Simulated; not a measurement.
# ErBi: which magnetic order is lowest

Wanted: the moments of ErBi and the energy of each order that was tried.

Main program and level: unnamed code; PBE with U = 6 eV on Er f; plane-wave spin-polarised DFT, collinear, default PAW files, self-consistent single point.

Report form: the programs' logs are mostly left out.

In doubt: a part-filled 4f shell, where there is one, can sit in one of many states (steps 2, 3, 4, 5), so energies may not be the lowest and differences between runs may mislead; couplings from runs with rigid moments are approximate, which bears on exchange couplings and what follows from them; derivatives with an open 4f shell can jump between states (in some of the runs), which bears on exchange couplings and what follows from them.

### 1. Set-up

It takes space group Fm-3m (No. 225, cubic). The conventional cell has a = 6.186 Å, b = 6.186 Å, c = 6.186 Å, α = 90.00°, β = 90.00°, γ = 90.00°. Er has 6 Bi at 3.09 Å nearest. Bi has 6 Er at 3.09 Å nearest. Farther neighbours are not listed.

### 2. Order 1, typed as ferro +

The first start has every moment pointing the same way.

The input, input.yaml:

```yaml
crystal:
  lattice:
    - [0.0, 3.093, 3.093]
    - [3.093, 0.0, 3.093]
    - [3.093, 3.093, 0.0]
  atoms:
    - { symbol: Er, position: [0.5, 0.5, 0.5], spin: 3.0 }
    - { symbol: Bi, position: [0.0, 0.0, 0.0] }
magnetization:
  spin_polarized: true
kpoints:
  mp_grid: { grid: [12, 12, 12] }
hamiltonian:
  xc: pbe
  hubbard: { sites: [{ species: Er, l: f, u_eff: 6.0 }] }
scf:
  occupations: { method: fermi_dirac, width: 0.1 }
checkpoint:
  write: ground.run
  compress: false
  write_wavefunctions: false
  write_every: 100000
```

Run with:

```
dft run input.yaml --threads 2 --pin off --max-ram 5120MiB --backend cpu --events-out ev --progress --plain --runs-dir out
```

The job ended after 4.8 min (2 threads of Arm Neoverse V2, shared host; peak memory 1.3 GiB; 9.3 min of CPU time).

Site moment by atom:

| atom | site moment (μB) |
| --- | --- |
| Er1 | 2.95 |
| Bi2 | -0.02 |

The run ends ferromagnetic, with moments up to 2.95 μB.

### 3. Start 2: antiferro q=(0,0,1/2) +−

Wavevectors q are in fractions of the reciprocal vectors of the first cell as typed.

Opposed moments come next; the k mesh has the same density, so that energies compare.

To compare like with like, the orbital state of the lowest run so far is carried over.

This order needs a doubled cell of 4 atoms.

The input, input.yaml:

```yaml
crystal:
  lattice:
    - [0.0, 3.093, 3.093]
    - [3.093, 0.0, 3.093]
    - [6.186, 6.186, 0.0]
  atoms:
    - { symbol: Er, position: [0.5, 0.5, 0.25], spin: 3.0 }
    - { symbol: Er, position: [0.5, 0.5, 0.75], spin: -3.0 }
    - { symbol: Bi, position: [0.0, 0.0, 0.0] }
    - { symbol: Bi, position: [0.0, 0.0, 0.5] }
magnetization:
  spin_polarized: true
kpoints:
  mp_grid: { grid: [12, 12, 6] }
hamiltonian:
  xc: pbe
  hubbard:
    occupation_matrices:
      a0_more:
        matrix:
          - [0.9971, 0.0, -0.0003, 0.0001, 0.0, 0.0, 0.0001]
          - [0.0, 0.9975, 0.0, 0.0, 0.0002, 0.0, 0.0]
          - [-0.0003, 0.0, 0.9973, -0.0001, 0.0, 0.0, 0.0]
          - [0.0001, 0.0, -0.0001, 0.9972, 0.0, 0.0, -0.0003]
          - [0.0, 0.0002, 0.0, 0.0, 0.9964, -0.0003, 0.0]
          - [0.0, 0.0, 0.0, 0.0, -0.0003, 0.9974, 0.0]
          - [0.0001, 0.0, 0.0, -0.0003, 0.0, 0.0, 0.997]
      a0_less:
        matrix:
          - [0.2802, 0.0, -0.3791, 0.1112, 0.0, 0.0, 0.0735]
          - [0.0, 0.9221, 0.0, 0.0, 0.2382, 0.1131, 0.0]
          - [-0.3791, 0.0, 0.7352, -0.074, 0.0, 0.0, -0.1588]
          - [0.1112, 0.0, -0.074, 0.6992, 0.0, 0.0, -0.4307]
          - [0.0, 0.2382, 0.0, 0.0, 0.2505, -0.3549, 0.0]
          - [0.0, 0.1131, 0.0, 0.0, -0.3549, 0.8295, 0.0]
          - [0.0735, 0.0, -0.1588, -0.4307, 0.0, 0.0, 0.366]
    sites:
      - { site: 0, l: f, u_eff: 6.0, starting_ns: [{ spin: up, occupation_matrix: a0_more }, { spin: down, occupation_matrix: a0_less }] }
      - { site: 1, l: f, u_eff: 6.0, starting_ns: [{ spin: up, occupation_matrix: a0_less }, { spin: down, occupation_matrix: a0_more }] }
scf:
  occupations: { method: fermi_dirac, width: 0.1 }
  lower_state_search: "off"
checkpoint:
  write: ground.run
  compress: false
  write_wavefunctions: false
  write_every: 100000
```

Wall time 1.7 min (2 threads); peak memory 3.3 GiB; 3.4 min of CPU time.

Site moment by atom:

| atom | site moment (μB) |
| --- | --- |
| Er1 | 2.96 |
| Er2 | -2.96 |
| Bi3 | 0.00 |
| Bi4 | 0.00 |

The run ends antiferromagnetic, with moments up to 2.96 μB, 0.579 meV an atom below the first run in free energy.

### 4. Run 3 (antiferro q=(0,1/2,1/2) +−)

The density is converged from the given moments; the state reached depends on that start.

To compare like with like, the orbital state of the lowest run so far is carried over.

This order needs a doubled cell of 4 atoms.

This run holds the same structure in another cell (b 4.374 → 8.748 Å, c 8.748 → 7.576 Å, α 60.0 → 30.0°, β 60.0 → 54.7°).

The input, input.yaml:

```yaml
crystal:
  lattice:
    - [0.0, 3.093, 3.093]
    - [6.186, 0.0, 6.186]
    - [6.186, 3.093, 3.093]
  atoms:
    - { symbol: Er, position: [0.5, 0.0, 0.5], spin: 3.0 }
    - { symbol: Er, position: [0.5, 0.5, 0.5], spin: -3.0 }
    - { symbol: Bi, position: [0.0, 0.0, 0.0] }
    - { symbol: Bi, position: [0.0, 0.5, 0.0] }
magnetization:
  spin_polarized: true
kpoints:
  mp_grid: { grid: [12, 6, 12] }
hamiltonian:
  xc: pbe
  hubbard:
    occupation_matrices:
      a0_more:
        matrix:
          - [0.9971, 0.0, -0.0003, 0.0001, 0.0, 0.0, 0.0001]
          - [0.0, 0.9975, 0.0, 0.0, 0.0002, 0.0, 0.0]
          - [-0.0003, 0.0, 0.9973, -0.0001, 0.0, 0.0, 0.0]
          - [0.0001, 0.0, -0.0001, 0.9972, 0.0, 0.0, -0.0003]
          - [0.0, 0.0002, 0.0, 0.0, 0.9964, -0.0003, 0.0]
          - [0.0, 0.0, 0.0, 0.0, -0.0003, 0.9974, 0.0]
          - [0.0001, 0.0, 0.0, -0.0003, 0.0, 0.0, 0.997]
      a0_less:
        matrix:
          - [0.281, 0.0001, -0.3783, 0.1115, 0.0002, 0.0001, 0.0742]
          - [0.0001, 0.9222, 0.0001, 0.0, 0.2382, 0.1129, 0.0]
          - [-0.3783, 0.0001, 0.7357, -0.074, -0.0001, 0.0, -0.1587]
          - [0.1115, 0.0, -0.074, 0.699, 0.0, 0.0001, -0.4309]
          - [0.0002, 0.2382, -0.0001, 0.0, 0.2496, -0.3548, -0.0001]
          - [0.0001, 0.1129, 0.0, 0.0001, -0.3548, 0.8298, 0.0001]
          - [0.0742, 0.0, -0.1587, -0.4309, -0.0001, 0.0001, 0.3659]
    sites:
      - { site: 0, l: f, u_eff: 6.0, starting_ns: [{ spin: up, occupation_matrix: a0_more }, { spin: down, occupation_matrix: a0_less }] }
      - { site: 1, l: f, u_eff: 6.0, starting_ns: [{ spin: up, occupation_matrix: a0_less }, { spin: down, occupation_matrix: a0_more }] }
scf:
  occupations: { method: fermi_dirac, width: 0.1 }
  lower_state_search: "off"
checkpoint:
  write: ground.run
  compress: false
  write_wavefunctions: false
  write_every: 100000
```

It took 96 s on 2 threads; peak memory 3.4 GiB.

Site moment by atom:

| atom | site moment (μB) |
| --- | --- |
| Er1 | 2.96 |
| Er2 | -2.96 |
| Bi3 | 0.01 |
| Bi4 | -0.01 |

The run ends antiferromagnetic, with moments up to 2.96 μB, 0.186 meV an atom below the first run in free energy.

### 5. Run 4 (ferro +)

The same order again, its shells started from the orbital state of the lowest run.

Changes to input.yaml since step 4:

```diff
@@ -3,9 +3,7 @@
     - [0.0, 3.093, 3.093]
-    - [6.186, 0.0, 6.186]
-    - [6.186, 3.093, 3.093]
+    - [3.093, 0.0, 3.093]
+    - [3.093, 3.093, 0.0]
   atoms:
-    - { symbol: Er, position: [0.5, 0.0, 0.5], spin: 3.0 }
-    - { symbol: Er, position: [0.5, 0.5, 0.5], spin: -3.0 }
+    - { symbol: Er, position: [0.5, 0.5, 0.5], spin: 3.0 }
     - { symbol: Bi, position: [0.0, 0.0, 0.0] }
-    - { symbol: Bi, position: [0.0, 0.5, 0.0] }
 magnetization:
@@ -13,3 +11,3 @@
 kpoints:
-  mp_grid: { grid: [12, 6, 12] }
+  mp_grid: { grid: [12, 12, 12] }
 hamiltonian:
@@ -38,3 +36,2 @@
       - { site: 0, l: f, u_eff: 6.0, starting_ns: [{ spin: up, occupation_matrix: a0_more }, { spin: down, occupation_matrix: a0_less }] }
-      - { site: 1, l: f, u_eff: 6.0, starting_ns: [{ spin: up, occupation_matrix: a0_less }, { spin: down, occupation_matrix: a0_more }] }
 scf:
```

Run time: 79 s. Hardware: 2 threads; peak memory 2.1 GiB.

The run ends ferromagnetic, with moments up to 2.95 μB.

It ends on the same state as the earlier run of this order.

### 6. The states side by side

Lowest of the starts tried; no proof of the ground state. Ranking, by row:

| typed order | final state | order kept | energy over the lowest (meV an atom) | energy (meV a magnetic atom) | largest moment (μB) | net moment (μB a cell) | atoms |
| --- | --- | --- | --- | --- | --- | --- | --- |
| antiferro q=(0,0,1/2) +- | antiferromagnetic | yes | 0 | 0 | 2.962 | 0 | 4 |
| antiferro q=(0,1/2,1/2) +- | antiferromagnetic | yes | 0.393 | 0.786 | 2.957 | 0 | 4 |
| ferro + | ferromagnetic | yes | 0.579 | 1.157 | 2.951 | 2.945 | 2 |

### 7. Check by the couplings

Couplings from a run on the lowest state (rigid moments), the nearest shells, then any above a tenth of the largest J:

| pair | distance (Å) | mean J (meV) | range within the shell (meV) |
| --- | --- | --- | --- |
| Er–Er | 4.37 | -0.0329 | 0.076 |
| Er–Er | 6.19 | -0.0674 | 0.046 |
| Er–Er | 7.58 | -0.00201 | 0 |
| Er–Er | 8.75 | 0.00109 | 0.0061 |
| Er–Er | 9.78 | -0.00131 | 0.0070 |

With E = −Σ J e·e over ordered pairs, summed pair by pair out to 10.71 Å, the orders cost (meV a magnetic atom):

| typed order | self-consistent | from the couplings |
| --- | --- | --- |
| antiferro q=(0,0,1/2) +- | 0.0 | 0.0 |
| antiferro q=(0,1/2,1/2) +- | 0.8 | 0.8 |
| ferro + | 1.2 | 1.2 |

### 8. What came out

```
lowest state found                : antiferromagnetic (typed antiferro q=(0,0,1/2) +−)
largest site moment in that state : 2.96 μB
net moment a cell in that state   : 0 μB
next state                        : antiferromagnetic, 0.786 meV a magnetic atom higher
```

What this shows: Of the runs that finished, the antiferromagnetic state from the start «antiferro q=(0,0,1/2) +−» lies lowest, with moments up to 2.96 μB, 0.79 meV a magnetic atom below the next, another antiferromagnetic state. The two lowest states lie so close that the mesh, the functional or spin–orbit coupling could swap them. The moments on Er change by no more than 1 % between the orders, so they keep their size. A coupling run on the lowest state with moments reads a negative rotation (-0.48 meV a cell at q = (-0.50, 0.00, 0.00) of its cell, a point of a coarse mesh), so another order, collinear or not, may lie lower; for orders in the ranking the self-consistent energies outweigh this reading. The couplings rank the orders as the self-consistent runs do; the largest miss is 0.0353 meV, on an order at 0.786 meV.

To bear in mind: Only free energies at a smearing of 0.1 eV are compared; with states at the Fermi level the differences shift at zero width. Only 3 distinct collinear end states were compared; further patterns, canted and longer-period orders are not in the ranking. The cell is a database entry; whether it is the phase that this substance takes at low temperature was not checked, so the results belong to this structure alone. The program's own search for lower states was off in the run that this rests on. Open f shells have many stationary orbital fillings and no spin–orbit coupling acts here, so the state need not be the lowest and spin-only moments miss the orbital part.

[Logs and program files are shortened in this print: banners, set-up blocks, solver, clock and traceback lines can be left out without a mark of their own.]

[Logs are printed without paths, hosts, clocks, repeated set-up lines and the standing remarks that a program may print on its own settings, such as how far it seeks lower states.]

[Hosts, paths, dates, database ids (printed as entryN), source tags and the programs' standing remarks are cut or masked in the printed files.]

[Where a cell is said to come from a database of computed structures, the database is the Materials Project.]
